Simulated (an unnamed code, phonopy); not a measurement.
### Grüneisen parameters and expansion of Al (Aluminum, Fm-3m)

It takes space group Fm-3m (No. 225, cubic). Conventional cell: a = 4.014 Å, b = 4.014 Å, c = 4.014 Å, α = 90.00°, β = 90.00°, γ = 90.00°. Nearest to Al lie 12 Al at 2.84 Å.

```yaml
method: DFT PBEsol, scalar-relativistic, plane waves, PAW
program: the unnamed code and phonopy 4.10.0
settings_of_one_run: cutoff 420 eV, 20×20×20 k-mesh, Methfessel-Paxton occupations, smearing width 0.2 eV, 4×4×4 q-mesh
cost: 14 runs, 3.7 min in all on 4 threads of Arm Neoverse V2, shared host (the runs of this entry)
notes: The program’s warnings: eigensolver not converged. The fit leaves out the electrons’ free energy, which adds to C_P and to the expansion of a metal at high temperature.
volume_expansion_coefficient_at_300_k: 66.78 1e-6/K
isothermal_bulk_modulus_at_300_k: 72.61 GPa
c_p_at_300_k: 23.90 J/mol-atom/K
grueneisen_parameter_at_300_k: 2.106
mean_mode_grueneisen_parameter_at_300_k: 2.05
```

Near room temperature Aluminum expands by 66.8 × 10⁻⁶/K in volume by PBEsol, with C_P = 23.9 J/(mol K) per mole of atoms and B_T = 72.6 GPa. The table stops at 525 K because beyond it the fitted volume comes within 1 % of the largest computed cell, where the fit loses its support.

[Logs are printed without paths, hosts, clocks, repeated set-up lines and the standing remarks that a program may print on its own settings, such as how far it seeks lower states.]

[Hosts, paths, dates, database ids (printed as entryN), source tags and the programs' standing remarks are cut or masked in the printed files.]

[A step with changed settings may run another functional than the one named; its input shows which.]
